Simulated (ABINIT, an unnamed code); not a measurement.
Two runs on CdF2 (Fm-3m).

Symmetry: Fm-3m, No. 225, cubic system. Conventional cell: a = 5.388 Å, b = 5.388 Å, c = 5.388 Å, α = 90.00°, β = 90.00°, γ = 90.00°. Cd has 8 F at 2.33 Å nearest. Nearest to F lie 4 Cd at 2.33 Å. Farther neighbours and most contacts between anions are not listed.

```xyz
3
Lattice="0.0000 2.6940 2.6940 2.6940 0.0000 2.6940 2.6940 2.6940 0.0000" Properties=species:S:1:pos:R:3 pbc="T T T"
Cd    0.0000    0.0000    0.0000
F     1.3470    1.3470    1.3470
F     4.0410    4.0410    4.0410
```

The cell and positions come from the Crystallography Open Database and are kept as given unless a step says otherwise.

The first (ABINIT, G0W0 on PBE, norm-conserving files, 6×6×6 mesh, 119 bands, screening to 176.9 eV, Godby-Needs plasmon pole) moved the gap on the mesh from 3.14 eV to 5.34 eV.

Question: What gap does the second give (ABINIT, G0W0 on PBE, norm-conserving files, 6×6×6 mesh, 119 bands, screening to 176.9 eV, contour deformation)?

5.32 eV, that is −0.03 eV from the first. These two treatments agree here; that need not hold for other pole counts or grids.

In the G0W0 run levels were corrected at 2 k points alone, so a gap called «on the mesh» is the least over those, and an edge elsewhere would be missed.

A d shell, filled or nearly so, lies near the gap. One-shot GW converges very slowly in bands there, not always from below, and on a semilocal start the gap tends to come out low; starts rich in exact exchange can overshoot instead.

Wall times in the study that this comes from, which may hold more runs than are used here (ABINIT, PBE, CdF2, 3 atoms, k-mesh 6×6×6, cutoff 47 Ha), all on 8 MPI ranks of Arm Neoverse V2, shared host:

| run | bands | screening cutoff | frequencies | wall time |
| --- | --- | --- | --- | --- |
| SCF | – | – | – | 7.8 s |
| states at fixed density | 276 | – | – | 86 s |
| screening | 119 | 6.5 Ha | plasmon pole | 2 min |
| G0W0 self-energy | 119 | 6.5 Ha | plasmon pole | 13 s |
| screening | 119 | 6.5 Ha | – | 2.8 min |
| G0W0 self-energy | 119 | 6.5 Ha | contour deformation | 9.6 s |

Each time is that of one step. Some steps read the files of earlier runs, which need not all be listed here.

[Paths, hosts, dates, memory and timing lines, banners, echoed tables and standing remarks are left out of the program output.]

[Logs are printed without paths, hosts, clocks, repeated set-up lines and the standing remarks that a program may print on its own settings, such as how far it seeks lower states.]

[Runs of the session that timed out or met a known fault of the program may be left out.]

[Hosts, paths, dates, database ids (printed as entryN), source tags and the programs' standing remarks are cut or masked in the printed files.]

[G0W0 gaps are taken among the corrected bands and points alone; a level outside them can change the order at an edge.]

[Where the unnamed code stands beside ABINIT at settings called matched, ABINIT's density can come from a denser mesh and the files from another edition; pairs whose starting gaps differed by over 0.03 eV were left out, so agreement reads better than it is.]
